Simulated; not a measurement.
**Cost against accuracy in the optics of SiS2 (model structure)**

Aim: to see which settings the spectrum of SiS2 (model structure) depends on, and what each costs. The structure is a model built here, which may or may not match a known phase.

Calculated with an electronic-structure code; DFT, PBE, plane-wave PAW, default files, scalar-relativistic, independent-particle optical response without local fields.

Most raw output is cut from this account.

## Step 1: The structure

The cell holds 3 atoms: 2 S and 1 Si. Its edges and angles: a = 3.402 Å, b = 3.402 Å, c = 29.282 Å, α = 90.0°, β = 90.0°, γ = 90.0°. All Ge replaced by Si in a single layer of GeS2. Vacuum lies along c. The height across the vacuum is the one that the program set for its solve, not the one typed.

## Step 2: Relaxation

The structure was built or cut out here, so it is relaxed before any spectrum is computed.

This step: DFT, PBE, plane-wave PAW, default files, scalar-relativistic, relaxation.

Input file input.yaml:

```yaml
crystal:
  lattice:
    - [3.40175097, 0.0, 0.0]
    - [0.0, 3.40175097, 0.0]
    - [0.0, 0.0, 18.80997154]
  atoms:
    - { symbol: S, position: [0.0, 0.0, 0.57286028] }
    - { symbol: S, position: [0.5, 0.5, 0.42713972] }
    - { symbol: Si, position: [0.0, 0.5, 0.5] }
  periodic: [true, true, false]
kpoints:
  mp_grid: { grid: [8, 8, 1] }
scf:
  occupations: { method: fermi_dirac, width: 0.05 }
hamiltonian:
  xc: pbe
  pseudopotentials: { kind: paw }
output:
  forces: true
  stress: true
relax:
  f_tol: 0.02
  max_steps: 50
  cell: {}
```

Command:

```bash
$ dft run input.yaml --threads 4 --pin off --max-ram 8192MiB --backend cpu --events-out ev --progress --plain --runs-dir out
```

It took 7.6 s on 4 threads of Intel Xeon Platinum 8259CL at 2.50GHz (Skylake/Cascade Lake), shared host; peak memory 0.57 GiB; 28 s of CPU time.

With the open boundary the program solves in a cell lengthened to 29.3 Å along the normal; volumes below are of that cell.

Relaxation path:

```csv
step,energy less that of the first step (eV),largest force component (eV/Å),volume (Å³)
1,0.0000,0.3235,338.85
2,-0.0076,0.0429,338.22
3,-0.0088,0.0056,335.90
4,-0.0089,0.0003,335.34
5*,-0.0088,0.0003,335.34
```

Relaxation steps marked * repeat the geometry before them on a plane-wave basis chosen anew for their cell, so energy and pressure can jump there.

Forces are held to the 8 operations that the run works with; a distortion that breaks them can't arise in this run.

```csv
cell as run,before,after,change
a (Å),3.402,3.384,-0.5 %
b (Å),3.402,3.384,-0.5 %
```

The atoms that moved most (Å, along periodic axes as changes of fractional coordinates times the final cell, across vacuum about the mean position):

```csv
atom,dx,dy,dz,length
S1,0.000,0.000,-0.017,0.017
S2,0.000,0.000,0.017,0.017
```

Final coordinates:

```xyz
3
Lattice="3.3841 0.0000 0.0000 0.0000 3.3841 0.0000 0.0000 0.0000 29.2820" Properties=species:S:1:pos:R:3
S     0.0000    0.0000   10.7582
S     1.6920    1.6920    8.0518
Si    0.0000    1.6920    9.4050
```

The relaxation ends with a largest force component of 3.5e-4 eV/Å.

## Step 3: Spectrum

The spectrum is a sum over vertical transitions between filled and empty bands at the fixed density, so many empty bands are needed.

This step: DFT, PBE, plane-wave PAW, default files, scalar-relativistic, independent-particle optical response without local fields.

Input file input.yaml:

```yaml
crystal:
  lattice:
    - [3.3840845497, 0.0, 0.0]
    - [0.0, 3.3840845497, 0.0]
    - [0.0, 0.0, 17.71]
  atoms:
    - { symbol: S, position: [0.0, 0.0, 0.5764100532] }
    - { symbol: S, position: [0.5, 0.5, 0.4235899468] }
    - { symbol: Si, position: [0.0, 0.5, 0.5] }
kpoints:
  mp_grid: { grid: [8, 8, 1] }
scf:
  occupations: { method: fixed }
hamiltonian:
  xc: pbe
  pseudopotentials: { kind: paw }
output:
  optics:
    e_range: [0, 12]
    de: 0.05
    sigma: 0.1
    nscf_kmesh: { grid: [14, 14, 1] }
    bands: { spectra_wanted_up_to: 12 }
```

It took 12 s on 4 threads; peak memory 0.79 GiB.

Numbers from this step:

| Quantity | Value |
| --- | --- |
| static polarisability along x | 2.242 Å |
| onset (0.5 % absorbance, or the direct gap if higher) | 3.984 eV |
| strongest absorbance peak | 5.405 eV |
| peak absorbance | 29.57 % |
| least direct gap on the mesh | 2.221 eV |
| bands summed | 37 |
| spectra valid up to | 16.65 eV |
| program's estimate of the k-sum error in Im epsilon | 0.05 % |
| electrons in the f-sum | 13.01 |

The absorbance of the free sheet, E ∥ x or y by photon energy; read off at these points:

```csv
photon energy (eV),"absorbance of the free sheet, E ∥ x or y (%)"
2.000,4.7e-5
2.250,0.0480
2.500,0.316
2.750,0.247
3.000,0.188
3.250,0.136
3.500,0.126
3.750,0.164
4.000,0.573
4.250,1.39
4.500,1.29
4.750,4.94
5.000,9.87
5.250,19.7
5.400,29.6
5.500,25.5
5.750,19.5
6.000,14.9
6.250,13.4
6.500,10.9
6.750,9.19
7.000,8.05
7.250,9.72
7.500,11.8
7.750,14.6
8.000,15.9
8.100,19.1
8.250,16.4
8.500,14.8
8.750,12.7
8.900,14.1
9.000,13.8
9.250,12.3
9.500,12.4
9.600,14.1
9.750,12.7
10.000,8.05
10.250,6.97
10.500,7.51
10.750,9.37
10.850,9.92
11.000,8.82
11.250,6.79
11.500,6.04
11.750,6.60
12.000,7.05
```

The most distinct maxima of the absorbance of the free sheet, E ∥ x or y lie at 5.40 and 8.10 eV, the highest at 5.4 eV. 

## Step 4: Cutoff, 300 eV

The geometry of step 3 again, with the cutoff changed.

A check of the basis size.

input.yaml: that of step 3 with these lines changed.

```diff
@@ -16,2 +16,4 @@
   pseudopotentials: { kind: paw }
+basis:
+  ecutwfc: 300
 output:
```

A lower cutoff is cheaper; the question is how far the property drifts.

The job ended after 8.4 s (4 threads; peak memory 0.68 GiB; 31 s of CPU time).

This step gave:

```
static polarisability along x                         : 2.240 Å
onset (0.5 % absorbance, or the direct gap if higher) : 3.989 eV
strongest absorbance peak                             : 5.408 eV
peak absorbance                                       : 29.60 %
least direct gap on the mesh                          : 2.228 eV
spectra valid up to                                   : 16.66 eV
```

The runs together. The absorbance of the free sheet by photon energy; read off at these points:

```csv
photon energy (eV),base run (%),"cutoff, 300 eV (%)"
2.000,4.7e-5,3.4e-5
2.250,0.0480,0.0447
2.500,0.316,0.314
2.750,0.247,0.249
3.000,0.188,0.190
3.250,0.136,0.137
3.500,0.126,0.127
3.750,0.164,0.163
4.000,0.573,0.546
4.250,1.39,1.42
4.500,1.29,1.30
4.750,4.94,4.68
5.000,9.87,9.89
5.250,19.7,19.5
5.400,29.6,29.6
5.500,25.5,25.7
5.750,19.5,19.5
6.000,14.9,15.0
6.250,13.4,13.4
6.500,10.9,10.9
6.750,9.19,9.21
7.000,8.05,7.97
7.250,9.72,9.72
7.500,11.8,11.9
7.750,14.6,14.6
8.000,15.9,15.4
8.100,19.1,19.0
8.250,16.4,16.6
8.500,14.8,15.0
8.750,12.7,12.6
8.900,14.1,14.0
9.000,13.8,13.7
9.250,12.3,12.3
9.500,12.4,12.2
9.600,14.1,14.0
9.750,12.7,12.8
10.000,8.05,8.16
10.250,6.97,6.95
10.500,7.51,7.38
10.750,9.37,9.17
10.850,9.92,9.87
11.000,8.82,8.91
11.250,6.79,6.89
11.500,6.04,6.08
11.750,6.60,6.60
12.000,7.05,7.05
```

The static polarisability stays at 2.24 Å, the least direct gap goes from 2.22 to 2.23 eV, the onset hardly moves (3.984 to 3.989 eV) and the strongest peak hardly moves (5.405 to 5.408 eV), in 70 % of the base run's time.

## Step 5: Scissors of 1.5 eV

A scissors shift moves all empty bands up rigidly, as a cheap stand-in for the quasiparticle correction.

input.yaml: that of step 4 with these lines changed.

```diff
@@ -16,4 +16,2 @@
   pseudopotentials: { kind: paw }
-basis:
-  ecutwfc: 300
 output:
@@ -23,2 +21,3 @@
     sigma: 0.1
+    scissors: 1.5
     nscf_kmesh: { grid: [14, 14, 1] }
```

It took 11 s on 4 threads; peak memory 0.72 GiB.

Numbers from this step:

* static polarisability along x: 1.824 Å
* onset (0.5 % absorbance, or the direct gap if higher): 3.998 eV
* strongest absorbance peak: 6.905 eV
* peak absorbance: 34.23 %
* least direct gap on the mesh: 3.721 eV
* bands summed: 31
* spectra valid up to: 15.34 eV
* program's estimate of the k-sum error in Im epsilon: 0.06 %
* electrons in the f-sum: 12.73

The runs together. The absorbance of the free sheet by photon energy; read off at these points:

```csv
photon energy (eV),base run (%),scissors of 1.5 eV (%)
2.000,4.7e-5,0
2.250,0.0480,0
2.500,0.316,0
2.750,0.247,0
3.000,0.188,0
3.250,0.136,0
3.500,0.126,8.2e-5
3.750,0.164,0.0798
4.000,0.573,0.504
4.250,1.39,0.381
4.500,1.29,0.281
4.750,4.94,0.198
5.000,9.87,0.180
5.250,19.7,0.229
5.400,29.6,0.353
5.500,25.5,0.785
5.750,19.5,1.87
6.000,14.9,1.71
6.250,13.4,6.35
6.500,10.9,12.4
6.750,9.19,23.5
6.900,7.75,34.2
7.000,8.05,29.9
7.250,9.72,23.3
7.500,11.8,17.9
7.750,14.6,16.1
8.000,15.9,13.0
8.100,19.1,12.1
8.250,16.4,11.0
8.500,14.8,9.60
8.750,12.7,11.5
8.900,14.1,13.4
9.000,13.8,13.8
9.250,12.3,16.9
9.500,12.4,18.2
9.600,14.1,21.7
9.750,12.7,18.7
10.000,8.05,17.0
10.250,6.97,14.6
10.500,7.51,15.7
10.750,9.37,13.9
10.850,9.92,13.2
11.000,8.82,14.0
11.250,6.79,14.3
11.500,6.04,9.13
11.750,6.60,7.90
12.000,7.05,8.48
```

The static polarisability goes from 2.24 to 1.82 Å, the least direct gap goes from 2.22 to 3.72 eV, the onset goes from 3.98 to 4.00 eV and the strongest peak goes from 5.40 to 6.91 eV, at about the same cost.

## Step 6: Another setting tried

In this try the input is made faulty on purpose, to show what that does.

input.yaml: that of step 5 with these lines changed.

```diff
@@ -13,2 +13,3 @@
   occupations: { method: fixed }
+  max_iter: 60
 hamiltonian:
@@ -21,4 +22,4 @@
     sigma: 0.1
-    scissors: 1.5
-    nscf_kmesh: { grid: [14, 14, 1] }
+    nscf_kmesh: { grid: [1, 1, 1] }
     bands: { spectra_wanted_up_to: 12 }
+    kdotp_interpolation: "off"
```

Run time: 2.1 s. Hardware: 4 threads; peak memory 0.44 GiB; 6.5 s of CPU time.

The run finished. A setting was moved off its sound value on purpose, so it serves as a test and not as the result.

The fault put into the input: one k-point with the interpolation off (output.optics.kdotp_interpolation = "off" and output.optics.nscf_kmesh.grid = [1, 1, 1]).

The base run's input doesn't have this fault.

The static polarisability goes from 2.24 to 6.66 Å and the least direct gap stays at 2.22 eV, in 17 % of the base run's time.

The absorbance of the free sheet has structure finer than the step of the table below, so its rows give means over 0.25 eV, whole bins alone (the curve runs from 0 to 12 eV). Peaks (eV: height): sound run 5.400: 29.6, 8.100: 19.1; this run 5.150: 48.3, 5.600: 47.7, 7.750: 48.8, 8.200: 39.6, 8.600: 37.7, 9.100: 36.6, 11.650: 29.1.

The runs together. Table of absorbance of the free sheet by photon energy; means over each step:

```csv
photon energy (eV),sound run (%),this run (%)
1.75,0,0
2.00,9.3e-4,0.443
2.25,0.0589,3.64
2.50,0.264,1.98
2.75,0.243,13.5
3.00,0.192,0.432
3.25,0.138,0
3.50,0.128,0
3.75,0.172,0
4.00,0.767,0
4.25,1.44,0
4.50,1.30,0
4.75,5.20,0.105
5.00,10.4,23.3
5.25,20.3,38.6
5.50,25.0,36.3
5.75,19.4,23.6
6.00,15.5,0.811
6.25,13.2,9.22
6.50,10.9,13.4
6.75,9.05,0.0438
7.00,8.34,0
7.25,9.95,0.224
7.50,11.8,25.2
7.75,13.7,42.1
8.00,15.9,12.6
8.25,16.7,27.8
8.50,14.3,18.7
8.75,12.8,14.0
9.00,13.6,17.1
9.25,12.2,15.9
9.50,12.6,0.631
9.75,12.5,0
10.00,8.35,0.0104
10.25,6.99,0.369
10.50,7.65,1.69
10.75,9.35,0.147
11.00,8.81,0.213
11.25,6.84,0.290
11.50,6.10,7.56
11.75,6.48,15.7
```

## Step 7: Functional LDA

The cell stays as it is, so only the potential changes with the functional.

This step: DFT, LDA, plane-wave PAW, default files, scalar-relativistic, independent-particle optical response without local fields.

input.yaml, the sections that differ from step 6:

```yaml
scf:
  occupations: { method: fixed }
hamiltonian:
  xc: lda
  pseudopotentials: { kind: paw }
output:
  optics:
    e_range: [0, 12]
    de: 0.05
    sigma: 0.1
    nscf_kmesh: { grid: [14, 14, 1] }
    bands: { spectra_wanted_up_to: 12 }
# crystal, kpoints: as in step 6
```

Run time: 12 s. Hardware: 4 threads; peak memory 0.8 GiB.

Numbers from this step:

- static polarisability along x: 2.354 Å
- onset (0.5 % absorbance, or the direct gap if higher): 3.857 eV
- strongest absorbance peak: 5.277 eV
- peak absorbance: 30.15 %
- least direct gap on the mesh: 2.081 eV
- bands summed: 37
- spectra valid up to: 16.57 eV
- program's estimate of the k-sum error in Im epsilon: 0.05 %
- electrons in the f-sum: 12.99

The absorbance of the free sheet has structure finer than the step of the table below, so its rows give means over 0.5 eV, whole bins alone (the curve runs from 0 to 12 eV). Peaks (eV: height): base run 5.40: 29.6, 8.10: 19.1; functional LDA 5.30: 29.9, 7.95: 18.2.

The runs together. Absorbance of the free sheet against photon energy; means over each step:

```csv
photon energy (eV),base run (%),functional LDA (%)
1.5,0,0
2.0,0.00609,0.0346
2.5,0.215,0.264
3.0,0.195,0.167
3.5,0.134,0.157
4.0,0.852,1.16
4.5,1.67,3.16
5.0,11.0,15.5
5.5,23.5,22.6
6.0,16.0,14.6
6.5,11.1,9.95
7.0,8.75,9.30
7.5,11.9,13.6
8.0,15.8,16.0
8.5,14.1,13.3
9.0,13.4,12.9
9.5,12.6,12.1
10.0,8.82,7.66
10.5,7.83,8.03
11.0,8.65,7.75
11.5,6.27,6.14
```

The static polarisability goes from 2.24 to 2.35 Å, the least direct gap goes from 2.22 to 2.08 eV, the onset goes from 3.98 to 3.86 eV and the strongest peak goes from 5.40 to 5.28 eV, at about the same cost.

## Step 8: Functional PBEsol

The geometry of step 3 again, with the functional changed.

This step: DFT, PBEsol, plane-wave PAW, default files, scalar-relativistic, independent-particle optical response without local fields.

input.yaml: that of step 7 with these lines changed.

```diff
@@ -14,3 +14,3 @@
 hamiltonian:
-  xc: lda
+  xc: pbesol
   pseudopotentials: { kind: paw }
```

Total energies of two functionals don't compare.

Elapsed: 12 s, on 4 threads; peak memory 0.79 GiB.

Read-outs, printed or worked out from the files:

* static polarisability along x: 2.306 Å
* onset (0.5 % absorbance, or the direct gap if higher): 3.926 eV
* strongest absorbance peak: 5.344 eV
* peak absorbance: 30.14 %
* least direct gap on the mesh: 2.118 eV
* spectra valid up to: 16.60 eV
* electrons in the f-sum: 13.02

The runs together. Absorbance of the free sheet against photon energy; read off at these points:

```csv
photon energy (eV),base run (%),functional PBEsol (%)
2.000,4.7e-5,0.00249
2.250,0.0480,0.102
2.500,0.316,0.257
2.750,0.247,0.243
3.000,0.188,0.166
3.250,0.136,0.130
3.500,0.126,0.132
3.750,0.164,0.190
4.000,0.573,1.15
4.250,1.39,1.27
4.500,1.29,1.39
4.750,4.94,7.49
5.000,9.87,10.8
5.250,19.7,25.3
5.350,28.0,30.1
5.400,29.6,28.4
5.500,25.5,21.8
5.750,19.5,19.7
6.000,14.9,14.5
6.250,13.4,13.1
6.500,10.9,10.6
6.750,9.19,8.86
7.000,8.05,8.61
7.250,9.72,9.46
7.500,11.8,12.8
7.750,14.6,15.3
8.000,15.9,18.9
8.100,19.1,17.0
8.250,16.4,14.4
8.500,14.8,13.5
8.750,12.7,13.3
8.900,14.1,14.4
9.000,13.8,13.6
9.250,12.3,11.7
9.500,12.4,13.6
9.600,14.1,13.3
9.750,12.7,11.0
10.000,8.05,7.56
10.250,6.97,6.93
10.500,7.51,7.84
10.750,9.37,9.65
10.850,9.92,9.33
11.000,8.82,8.03
11.250,6.79,6.44
11.500,6.04,6.15
11.750,6.60,6.13
12.000,7.05,6.70
```

The static polarisability goes from 2.24 to 2.31 Å, the least direct gap goes from 2.22 to 2.12 eV, the onset goes from 3.98 to 3.93 eV and the strongest peak goes from 5.40 to 5.34 eV, at about the same cost.

## Step 9: Runs side by side

Missteps, static runs and runs along another axis are left out of this table.

Times are for 4 threads of Intel Xeon Platinum 8259CL at 2.50GHz (Skylake/Cascade Lake), shared host. The runs compared:

```csv
no.,run,least direct gap on the mesh (eV),static polarisability along x (Å),strongest absorbance peak (eV),"onset (0.5 % absorbance, or the direct gap if higher) (eV)",time,memory (GiB)
1,spectrum,2.221,2.242,5.405,3.984,12 s,0.79
2,"cutoff, 300 eV",2.228,2.240,5.408,3.989,8.4 s,0.68
3,scissors of 1.5 eV,3.721,1.824,6.905,3.998,11 s,0.72
4,functional LDA,2.081,2.354,5.277,3.857,12 s,0.80
5,functional PBEsol,2.118,2.306,5.344,3.926,12 s,0.79
```

## Step 10: Summary of results

| Property | Result |
| --- | --- |
| static polarisability along x | 2.24 Å |
| onset (0.5 % absorbance, or the direct gap if higher) | 3.98 eV |
| strongest absorbance peak | 5.40 eV |
| peak absorbance | 29.6 % |

What this shows: The static polarisability, missteps apart, moves most in “scissors of 1.5 eV” (-19 %), “functional LDA” (+5 %) and “functional PBEsol” (+3 %). It changes by under 1 % in “cutoff, 300 eV”. The absorbance passes 0.5 % only at 3.98 eV, 1.76 eV above the least direct gap: the lowest transitions are weak or forbidden for this polarisation, or few states take part. Across the runs of step 9 the least direct gap on the mesh runs from 2.08 eV (functional LDA) to 3.72 eV (scissors of 1.5 eV). Excitons and phonon-assisted transitions are missing, and so are local fields; PBE gaps are as a rule too small, which pulls the onset down and the polarisability up. In the base run ε includes the program's bounded estimate of what the bands above those summed add. In the base run the cell is 17.7 Å high, and the in-plane polarisability is (ε − 1) times that height over 4π; a run in another cell uses its own height.

[Logs are printed without paths, hosts, clocks, repeated set-up lines and the standing remarks that a program may print on its own settings, such as how far it seeks lower states.]

[Hosts, paths, dates, database ids (printed as entryN), source tags and the programs' standing remarks are cut or masked in the printed files.]
